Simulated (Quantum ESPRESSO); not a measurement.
Entries from a set of simulations; values are calculated unless marked as measured.

```
LiBr (Fm-3m): zone-centre phonons
1.0
     0.00000    2.65505    2.65505
     2.65505    0.00000    2.65505
     2.65505    2.65505    0.00000
Li Br
1 1
Direct
  0.00000 0.00000 0.00000
  0.50000 0.50000 0.50000
# method: DFT LDA, scalar-relativistic, plane waves, PseudoDojo norm-conserving pseudopotentials
# program: Quantum ESPRESSO 7.5
# settings of one run: cutoff 74 Ry, 6×6×6 k-mesh, fixed occupations, response threshold 1.00e-18, field response on, q point (0, 0, 0)
# notes: Left out of this account: PBE with PseudoDojo NC, since it is gradient-corrected and no frozen-mode check or second program bears its response out; PBEsol with PseudoDojo NC, since it is gradient-corrected and no frozen-mode check or second program bears its response out. What is said of the levels holds for those shown. These are harmonic frequencies at zero temperature: anharmonic shifts and linewidths and thermal expansion are left out.
# space group after relaxation: Fm-3m
# volume per atom: 18.7 Å³
# gap on the k-mesh: 5.15 eV
# highest optical zone-centre mode (no LO-TO term): 195.9 cm⁻¹
# highest mode moved by the LO-TO term: 347.6 cm⁻¹
# mean high-frequency dielectric constant: 3.73
# largest Born charge in size (third of the trace): 1.23 e
# mean static dielectric constant: 11.7
# imaginary optical modes at the zone centre (no q mesh in this session): none
```

Measured cost of this study's runs, whether or not they are used above (LDA, LiBr, 2 atoms, k-mesh 6×6×6), on shared hosts:

| program | run | cutoff | hardware | runs | wall time |
| --- | --- | --- | --- | --- | --- |
| Quantum ESPRESSO's pw.x | SCF | 74 Ry | 4 MPI ranks of Intel Xeon Platinum 8559C (Emerald Rapids) | 2 | 2.1 to 2.3 s each |
| Quantum ESPRESSO's pw.x | cell relaxation | 89 Ry | 4 MPI ranks of Intel Xeon Platinum 8559C (Emerald Rapids) | 1 | 10 s |
| Quantum ESPRESSO's ph.x | phonons by linear response | 74 Ry | 4 MPI ranks of Intel Xeon Platinum 8559C (Emerald Rapids) | 1 | 17 s |
| Quantum ESPRESSO's dynmat.x | zone-centre modes, IR and Raman | 74 Ry | 1 thread of Intel Xeon Platinum 8559C (Emerald Rapids) | 2 | 0.59 to 0.61 s each |

Each time is that of one step. Some steps read the files of earlier runs, which need not all be listed here.

[Host names and launcher messages were left out of these logs when they were recorded.]

[Logs are printed without paths, hosts, clocks, repeated set-up lines and the standing remarks that a program may print on its own settings, such as how far it seeks lower states.]

[Hosts, paths, dates, database ids (printed as entryN), source tags and the programs' standing remarks are cut or masked in the printed files.]
